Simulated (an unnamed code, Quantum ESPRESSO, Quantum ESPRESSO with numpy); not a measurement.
# Quantum ESPRESSO and the unnamed code on the carriers of CdSe, part 2 of 4

Aim: do two plane-wave programs agree on the gap, masses and deformation potentials of CdSe?

Quantum ESPRESSO 7.5 and the unnamed code; DFT LDA, scalar-relativistic, plane waves, GBRV ultrasoft pseudopotentials (the session's first sound run).

So far, gap on the ground-state mesh (eV): step 2 (ground state, Quantum ESPRESSO) 0.365.

### Step 3. Bands over the whole zone, Quantum ESPRESSO

A mesh of 20×20×20 points at fixed density shows where the extrema lie and feeds the interpolation.

Contents of nscf.in:

```
&CONTROL
  verbosity = 'high'
  calculation = 'nscf'
  prefix      = 'x'
  outdir      = './tmp'
  pseudo_dir  = './pseudo'
/
&SYSTEM
  nbnd = 17
  ibrav       = 0
  nat         = 2
  ntyp        = 2
  ecutwfc     = 40.0
  ecutrho     = 240.0
  occupations = 'smearing'
  smearing    = 'gaussian'
  degauss     = 0.002
/
&ELECTRONS
  diago_full_acc = .true.
  diago_thr_init = 1.0d-9
  conv_thr         = 1.0d-12
  mixing_beta      = 0.7
  electron_maxstep = 100
/
ATOMIC_SPECIES
 Cd    112.4140  Cd.upf
 Se     78.9710  Se.upf
CELL_PARAMETERS angstrom
     0.000000000    3.007511480    3.007511480
     3.007511480    0.000000000    3.007511480
     3.007511480    3.007511480    0.000000000
ATOMIC_POSITIONS crystal
 Cd     0.000000000   0.000000000   0.000000000
 Se     0.750000000   0.750000000   0.750000000
K_POINTS automatic
 20 20 20 0 0 0
```

The run is started by

```bash
> OMP_NUM_THREADS=1 mpirun -n 4 pw.x -nk 4 -in nscf.in > nscf.out
```

Log:

```text
[banner, memory and clock lines left out]
Program PWSCF v.7.5

     Atomic positions and unit cell read from directory:
     ./tmp/x.save/

     Message from routine setup:
     using ibrav=0 with symmetry is DISCOURAGED, use correct ibrav instead

     G-vector sticks info

     bravais-lattice index     =            0
     lattice parameter (alat)  =       8.0375  a.u.
     unit-cell volume          =     367.1542 (a.u.)^3
     number of atoms/cell      =            2
     number of atomic types    =            2
     number of electrons       =        18.00
     number of Kohn-Sham states=           17
     kinetic-energy cutoff     =      40.0000  Ry
     charge density cutoff     =     240.0000  Ry
     Exchange-correlation= SLA  PZ   NOGX NOGC
                           (   1   1   0   0   0   0   0)

     celldm(1)=   8.037503  celldm(2)=   0.000000  celldm(3)=   0.000000
     celldm(4)=   0.000000  celldm(5)=   0.000000  celldm(6)=   0.000000

     crystal axes: (cart. coord. in units of alat)
               a(1) = (   0.000000   0.707107   0.707107 )
               a(2) = (   0.707107   0.000000   0.707107 )
               a(3) = (   0.707107   0.707107   0.000000 )

     reciprocal axes: (cart. coord. in units 2 pi/alat)
               b(1) = ( -0.707107  0.707107  0.707107 )
               b(2) = (  0.707107 -0.707107  0.707107 )
               b(3) = (  0.707107  0.707107 -0.707107 )

     PseudoPot. # 1 for Cd read from file:
     ./pseudo/Cd.upf
     Pseudo is Ultrasoft + core correction, Zval = 12.0
     Using radial grid of  889 points,  6 beta functions with:
                l(1) =   0
                l(2) =   0
                l(3) =   1
                l(4) =   1
                l(5) =   2
                l(6) =   2
     Q(r) pseudized with  6 coefficients,  rinner =    1.000   1.000   1.000
                                                       1.000   1.000

     PseudoPot. # 2 for Se read from file:
     ./pseudo/Se.upf
     Pseudo is Ultrasoft + core correction, Zval =  6.0
     Using radial grid of  877 points,  6 beta functions with:
                l(1) =   0
                l(2) =   0
                l(3) =   1
                l(4) =   1
                l(5) =   2
                l(6) =   2
     Q(r) pseudized with  8 coefficients,  rinner =    1.300   1.300   1.300
                                                       1.300   1.300

     atomic species   valence    mass     pseudopotential
     Cd               12.00   112.41400     Cd( 1.00)
     Se                6.00    78.97100     Se( 1.00)

     24 Sym. Ops. (no inversion) found

   Cartesian axes

     site n.     atom                  positions (alat units)
         1        Cd     tau(   1) = (   0.0000000   0.0000000   0.0000000  )
         2        Se     tau(   2) = (   1.0606602   1.0606602   1.0606602  )

   Crystallographic axes

     site n.     atom                  positions (cryst. coord.)
         1        Cd     tau(   1) = (  0.0000000  0.0000000  0.0000000  )
         2        Se     tau(   2) = (  0.7500000  0.7500000  0.7500000  )

     number of k points=   256  Gaussian smearing, width (Ry)=  0.0020
                       cart. coord. in units 2pi/alat
        k(    1) = (   0.0000000   0.0000000   0.0000000), wk =   0.0002500
        k(    2) = (   0.0353553   0.0353553  -0.0353553), wk =   0.0020000
        k(    3) = (   0.0707107   0.0707107  -0.0707107), wk =   0.0020000
        k(    4) = (   0.1060660   0.1060660  -0.1060660), wk =   0.0020000
        k(    5) = (   0.1414214   0.1414214  -0.1414214), wk =   0.0020000
        k(    6) = (   0.1767767   0.1767767  -0.1767767), wk =   0.0020000
        [...]

                       cryst. coord.
        k(    1) = (   0.0000000   0.0000000   0.0000000), wk =   0.0002500
        k(    2) = (  -0.0000000  -0.0000000   0.0500000), wk =   0.0020000
        k(    3) = (  -0.0000000  -0.0000000   0.1000000), wk =   0.0020000
        k(    4) = (   0.0000000   0.0000000   0.1500000), wk =   0.0020000
        k(    5) = (  -0.0000000  -0.0000000   0.2000000), wk =   0.0020000
        k(    6) = (   0.0000000   0.0000000   0.2500000), wk =   0.0020000
        [...]

     Dense  grid:    23049 G-vectors     FFT dimensions: (  40,  40,  40)

     Smooth grid:    12507 G-vectors     FFT dimensions: (  36,  36,  36)

     Check: negative core charge=   -0.000001

     The potential is recalculated from file :
     ./tmp/x.save/charge-density

     negative rho (up, down):  2.192E-02 0.000E+00
     Starting wfcs are   13 randomized atomic wfcs +    4 random wfcs

     Band Structure Calculation
     Davidson diagonalization with overlap

     Computing kpt #:     1  of    64 on this pool

     Computing kpt #:     2  of    64 on this pool

     Computing kpt #:     3  of    64 on this pool

     Computing kpt #:     4  of    64 on this pool

     Computing kpt #:     5  of    64 on this pool

     Computing kpt #:     6  of    64 on this pool

     Computing kpt #:     7  of    64 on this pool

     Computing kpt #:     8  of    64 on this pool

     Computing kpt #:     9  of    64 on this pool

     Computing kpt #:    10  of    64 on this pool

     Computing kpt #:    11  of    64 on this pool

     Computing kpt #:    12  of    64 on this pool

     Computing kpt #:    13  of    64 on this pool

     Computing kpt #:    14  of    64 on this pool

     Computing kpt #:    15  of    64 on this pool

     Computing kpt #:    16  of    64 on this pool

[...]
Computing kpt #:    57  of    64 on this pool

     Computing kpt #:    58  of    64 on this pool

     Computing kpt #:    59  of    64 on this pool

     Computing kpt #:    60  of    64 on this pool

     Computing kpt #:    61  of    64 on this pool

     Computing kpt #:    62  of    64 on this pool

     Computing kpt #:    63  of    64 on this pool

     Computing kpt #:    64  of    64 on this pool

     ethr =  1.00E-09,  avg # of iterations = 48.5

     End of band structure calculation

          k = 0.0000 0.0000 0.0000 (  1471 PWs)   bands (ev):

    -7.4741  -2.6135  -2.6135  -2.6135  -2.1940  -2.1940   5.4274   5.4274
     5.4274   5.7921  11.1985  11.1985  11.1985  15.0074  16.6798  16.6798
    17.3518

          k = 0.0354 0.0354-0.0354 (  1540 PWs)   bands (ev):

    -7.4642  -2.6105  -2.6105  -2.6066  -2.1946  -2.1946   4.9971   5.4034
     5.4034   6.1846  11.1420  11.2369  11.2369  15.1756  16.3636  16.3636
    17.1835

          k = 0.0707 0.0707-0.0707 (  1543 PWs)   bands (ev):

    -7.4352  -2.6012  -2.6012  -2.5841  -2.1953  -2.1953   4.4027   5.3353
     5.3353   6.6611  11.0267  11.3431  11.3431  15.5712  15.9447  15.9447
    16.9116

          k = 0.1061 0.1061-0.1061 (  1546 PWs)   bands (ev):

    -7.3899  -2.5871  -2.5871  -2.5441  -2.1958  -2.1958   3.7871   5.2334
     5.2334   7.0651  10.9573  11.4903  11.4903  15.6309  15.6309  15.7737
    17.0472

     [... levels at further points cut ...]
          k =-0.7071 0.3536 0.0000 (  1564 PWs)   bands (ev):

    -6.9251  -2.4132  -2.3980  -2.2336  -2.1928  -1.6675   1.1579   2.9856
     3.0088  10.4433  10.4887  11.7450  12.8450  15.9522  18.0109  18.5432
    18.7249

     the Fermi energy is     5.6181 ev
     (compare with:     5.5542 eV, computed in scf)

     XML data file, pseudopotentials, collected wavefunctions
```

This step gave:

| Property | Result |
| --- | --- |
| gap on the band mesh | 0.3646 eV |

### Step 4. Effective masses, Quantum ESPRESSO

The curvature is taken from levels at small steps around each extremum, in 13 directions and at two step lengths.

bands.in, as its differences from nscf.in of step 3:

```diff
@@ -2,3 +2,3 @@
   verbosity = 'high'
-  calculation = 'nscf'
+  calculation = 'bands'
   prefix      = 'x'
@@ -35,3 +35,12 @@
  Se     0.750000000   0.750000000   0.750000000
-K_POINTS automatic
- 20 20 20 0 0 0
+K_POINTS crystal
+ 106
+   0.000000000  0.000000000  0.000000000 1
+   0.000000000  0.003829283  0.003829283 1
+   0.003829283  0.000000000  0.003829283 1
+   0.003829283  0.003829283  0.000000000 1
+   0.002707712  0.002707712  0.005415423 1
+  -0.002707712  0.002707712  0.000000000 1
+   0.002707712  0.005415423  0.002707712 1
+  -0.002707712  0.000000000  0.002707712 1
+      [... 98 more points cut here ...]
```

The run is started by

```bash
> OMP_NUM_THREADS=1 mpirun -n 4 pw.x -nk 4 -in bands.in > bands.out
```

Log:

```text
[banner, memory and clock lines left out]
Program PWSCF v.7.5

     Atomic positions and unit cell read from directory:
     ./tmp/x.save/

     Message from routine setup:
     using ibrav=0 with symmetry is DISCOURAGED, use correct ibrav instead

     G-vector sticks info

     bravais-lattice index     =            0
     lattice parameter (alat)  =       8.0375  a.u.
     unit-cell volume          =     367.1542 (a.u.)^3
     number of atoms/cell      =            2
     number of atomic types    =            2
     number of electrons       =        18.00
     number of Kohn-Sham states=           17
     kinetic-energy cutoff     =      40.0000  Ry
     charge density cutoff     =     240.0000  Ry
     Exchange-correlation= SLA  PZ   NOGX NOGC
                           (   1   1   0   0   0   0   0)

     celldm(1)=   8.037503  celldm(2)=   0.000000  celldm(3)=   0.000000
     celldm(4)=   0.000000  celldm(5)=   0.000000  celldm(6)=   0.000000

     crystal axes: (cart. coord. in units of alat)
               a(1) = (   0.000000   0.707107   0.707107 )
               a(2) = (   0.707107   0.000000   0.707107 )
               a(3) = (   0.707107   0.707107   0.000000 )

     reciprocal axes: (cart. coord. in units 2 pi/alat)
               b(1) = ( -0.707107  0.707107  0.707107 )
               b(2) = (  0.707107 -0.707107  0.707107 )
               b(3) = (  0.707107  0.707107 -0.707107 )

     PseudoPot. # 1 for Cd read from file:
     ./pseudo/Cd.upf
     Pseudo is Ultrasoft + core correction, Zval = 12.0
     Using radial grid of  889 points,  6 beta functions with:
                l(1) =   0
                l(2) =   0
                l(3) =   1
                l(4) =   1
                l(5) =   2
                l(6) =   2
     Q(r) pseudized with  6 coefficients,  rinner =    1.000   1.000   1.000
                                                       1.000   1.000

     PseudoPot. # 2 for Se read from file:
     ./pseudo/Se.upf
     Pseudo is Ultrasoft + core correction, Zval =  6.0
     Using radial grid of  877 points,  6 beta functions with:
                l(1) =   0
                l(2) =   0
                l(3) =   1
                l(4) =   1
                l(5) =   2
                l(6) =   2
     Q(r) pseudized with  8 coefficients,  rinner =    1.300   1.300   1.300
                                                       1.300   1.300

     atomic species   valence    mass     pseudopotential
     Cd               12.00   112.41400     Cd( 1.00)
     Se                6.00    78.97100     Se( 1.00)

     24 Sym. Ops. (no inversion) found

   Cartesian axes

     site n.     atom                  positions (alat units)
         1        Cd     tau(   1) = (   0.0000000   0.0000000   0.0000000  )
         2        Se     tau(   2) = (   1.0606602   1.0606602   1.0606602  )

   Crystallographic axes

     site n.     atom                  positions (cryst. coord.)
         1        Cd     tau(   1) = (  0.0000000  0.0000000  0.0000000  )
         2        Se     tau(   2) = (  0.7500000  0.7500000  0.7500000  )

     number of k points=   106  Gaussian smearing, width (Ry)=  0.0020
                       cart. coord. in units 2pi/alat
        k(    1) = (   0.0000000   0.0000000   0.0000000), wk =   0.0188679
        k(    2) = (   0.0054154  -0.0000000   0.0000000), wk =   0.0188679
        k(    3) = (  -0.0000000   0.0054154   0.0000000), wk =   0.0188679
        k(    4) = (   0.0000000  -0.0000000   0.0054154), wk =   0.0188679
        k(    5) = (   0.0038293   0.0038293   0.0000000), wk =   0.0188679
        k(    6) = (   0.0038293  -0.0038293   0.0000000), wk =   0.0188679
        [...]

                       cryst. coord.
        k(    1) = (   0.0000000   0.0000000   0.0000000), wk =   0.0188679
        k(    2) = (  -0.0000000   0.0038293   0.0038293), wk =   0.0188679
        k(    3) = (   0.0038293  -0.0000000   0.0038293), wk =   0.0188679
        k(    4) = (   0.0038293   0.0038293  -0.0000000), wk =   0.0188679
        k(    5) = (   0.0027077   0.0027077   0.0054154), wk =   0.0188679
        k(    6) = (  -0.0027077   0.0027077   0.0000000), wk =   0.0188679
        [...]

     Dense  grid:    23049 G-vectors     FFT dimensions: (  40,  40,  40)

     Smooth grid:    12507 G-vectors     FFT dimensions: (  36,  36,  36)

     Check: negative core charge=   -0.000001

     The potential is recalculated from file :
     ./tmp/x.save/charge-density

     negative rho (up, down):  2.192E-02 0.000E+00
     Starting wfcs are   13 randomized atomic wfcs +    4 random wfcs

     Band Structure Calculation
     Davidson diagonalization with overlap

     Computing kpt #:     1  of    27 on this pool

     Computing kpt #:     2  of    27 on this pool

     Computing kpt #:     3  of    27 on this pool

     Computing kpt #:     4  of    27 on this pool

     Computing kpt #:     5  of    27 on this pool

     Computing kpt #:     6  of    27 on this pool

     Computing kpt #:     7  of    27 on this pool

     Computing kpt #:     8  of    27 on this pool

     Computing kpt #:     9  of    27 on this pool

     Computing kpt #:    10  of    27 on this pool

     Computing kpt #:    11  of    27 on this pool

     Computing kpt #:    12  of    27 on this pool

     Computing kpt #:    13  of    27 on this pool

     Computing kpt #:    14  of    27 on this pool

     Computing kpt #:    15  of    27 on this pool

     Computing kpt #:    16  of    27 on this pool

[...]
Computing kpt #:    20  of    27 on this pool

     Computing kpt #:    21  of    27 on this pool

     Computing kpt #:    22  of    27 on this pool

     Computing kpt #:    23  of    27 on this pool

     Computing kpt #:    24  of    27 on this pool

     Computing kpt #:    25  of    27 on this pool

     Computing kpt #:    26  of    27 on this pool

     Computing kpt #:    27  of    27 on this pool

     ethr =  1.00E-09,  avg # of iterations = 66.9

     End of band structure calculation

          k = 0.0000 0.0000 0.0000 (  1471 PWs)   bands (ev):

    -7.4741  -2.6135  -2.6135  -2.6135  -2.1940  -2.1940   5.4274   5.4274
     5.4274   5.7921  11.1985  11.1985  11.1985  15.0074  16.6798  16.6798
    17.3518

          k = 0.0054-0.0000 0.0000 (  1499 PWs)   bands (ev):

    -7.4740  -2.6136  -2.6136  -2.6135  -2.1942  -2.1940   5.4209   5.4270
     5.4270   5.7987  11.1975  11.1990  11.1990  15.0088  16.6717  16.6799
    17.3523

          k =-0.0000 0.0054 0.0000 (  1499 PWs)   bands (ev):

    -7.4740  -2.6136  -2.6136  -2.6135  -2.1942  -2.1940   5.4209   5.4270
     5.4270   5.7987  11.1975  11.1990  11.1990  15.0088  16.6717  16.6799
    17.3523

          k = 0.0000-0.0000 0.0054 (  1499 PWs)   bands (ev):

    -7.4740  -2.6136  -2.6136  -2.6135  -2.1942  -2.1940   5.4209   5.4270
     5.4270   5.7987  11.1975  11.1990  11.1990  15.0088  16.6717  16.6799
    17.3523

     [... levels at further points cut ...]
          k = 0.0117-0.0117-0.0117 (  1522 PWs)   bands (ev):

    -7.4730  -2.6133  -2.6133  -2.6129  -2.1943  -2.1943   5.3457   5.4247
     5.4247   5.8696  11.1917  11.2028  11.2028  15.0268  16.6280  16.6280
    17.3305

     XML data file, pseudopotentials, collected wavefunctions
```

This step gave:

* gap: 0.3646 eV
* least direct gap at the extrema: 0.3646 eV

Principal masses from central differences at 0.008 and 0.03 1/Å; none where several bands meet, where no mass tensor could be fitted or where the gap at the point is too small for a parabola; 0.04 and 0.08 1/Å away from Γ, extrapolated to zero step, since the plane-wave count jumps with k. Band extrema:

| band | point | k1 | k2 | k3 | valleys in the zone | degeneracy | E - E_VBM (eV) | direct gap there (eV) | m1 (m_e) | m2 (m_e) | m3 (m_e) | DOS mass of one valley (m_e) | conductivity mass (m_e) | non-parabolicity (1/eV) |
| --- | --- | --- | --- | --- | --- | --- | --- | --- | --- | --- | --- | --- | --- | --- |
| conduction | Γ | 0 | 0 | 0 | 1 | 1 | 0.3646 | 0.3646 | 0.0367 | 0.0367 | 0.0367 | 0.0367 | 0.0367 | 2.5 |
| valence | Γ | 0 | 0 | 0 | 1 | 3 | 0 | 0.3646 | - | - | - | - | - | - |

Cartesian directions of the cell. Directional masses, by row:

| band | point | branch from the edge | offset from the edge (eV) | m along 100 (m_e) | m along 010 (m_e) | m along 001 (m_e) | m along 110 (m_e) | m along 101 (m_e) | m along 011 (m_e) | m along 111 (m_e) |
| --- | --- | --- | --- | --- | --- | --- | --- | --- | --- | --- |
| conduction | Γ | 1 | 0 | 0.0367 | 0.0367 | 0.0367 | 0.0368 | 0.0368 | 0.0368 | 0.0368 |
| valence | Γ | 1 | 0 | 0.58 | 0.58 | 0.58 | 2.72 | 2.72 | 2.72 | 1.26 |
| valence | Γ | 2 | 0 | 0.58 | 0.58 | 0.58 | 0.582 | 0.582 | 0.582 | 1.26 |
| valence | Γ | 3 | 0 | 0.0372 | 0.0372 | 0.0372 | 0.0355 | 0.0355 | 0.0355 | 0.035 |

The refined gap is 0.365 eV, within a few meV of the value on the ground-state mesh. The valence top is threefold here, which spin–orbit coupling would split.

### Step 5. Transport from the interpolated bands, Quantum ESPRESSO

Boltzmann transport with one relaxation time: doping only moves the chemical potential, and τ drops out of the Seebeck and Hall coefficients.

This step: DFT LDA, scalar-relativistic, plane waves, GBRV ultrasoft pseudopotentials (Quantum ESPRESSO with numpy post-processing).

Numbers from this step:

```
hole density-of-states mass at 300 K     : 1.79 m_e, all valleys
electron density-of-states mass at 300 K : 0.0543 m_e, all valleys; rough where light
gap used                                 : 0.3646 eV
```

Mean of the diagonal. The Seebeck coefficient by n-type doping:

| n-type doping (cm^-3) | 300 K (μV/K) | 600 K (μV/K) | 900 K (μV/K) |
| --- | --- | --- | --- |
| 1.0e17 | - | -214 | -127 |
| 1.0e18 | - | -203 | -141 |
| 3.0e18 | - | - | -148 |
| 1.0e19 | - | -81.3 | -116 |
| 3.0e19 | -24.6 | -49.6 | -75.8 |
| 1.0e20 | -17.5 | -34.7 | -52 |
| 3.0e20 | -12.5 | -24.9 | - |
| 1.0e21 | - | - | - |

Mean of the diagonal. Seebeck coefficient against p-type doping:

| p-type doping (cm^-3) | 300 K (μV/K) | 600 K (μV/K) | 900 K (μV/K) |
| --- | --- | --- | --- |
| 1.0e17 | 752 | -189 | -123 |
| 1.0e18 | 581 | 92.5 | -99.3 |
| 3.0e18 | 486 | 421 | -20.6 |
| 1.0e19 | 383 | 451 | 246 |
| 3.0e19 | 290 | 371 | 377 |
| 1.0e20 | 192 | 271 | 318 |
| 3.0e20 | 112 | 183 | 232 |
| 1.0e21 | 54.7 | 103 | 143 |

The hot, lightly doped rows show conduction by both carriers. Its onset is set by the gap, which a semilocal level does not get right.

Settings: bands on 20×20×20 points, 1607 star functions (5 a point), sums on 120×120×120; no shift of the gap.

(Part 2 of 4 ends here.)

[Launcher and loader lines and one remark on files are left out of these logs.]

[Logs are printed without paths, hosts, clocks, repeated set-up lines and the standing remarks that a program may print on its own settings, such as how far it seeks lower states.]

[Hosts, paths, dates, database ids (printed as entryN), source tags and the programs' standing remarks are cut or masked in the printed files.]
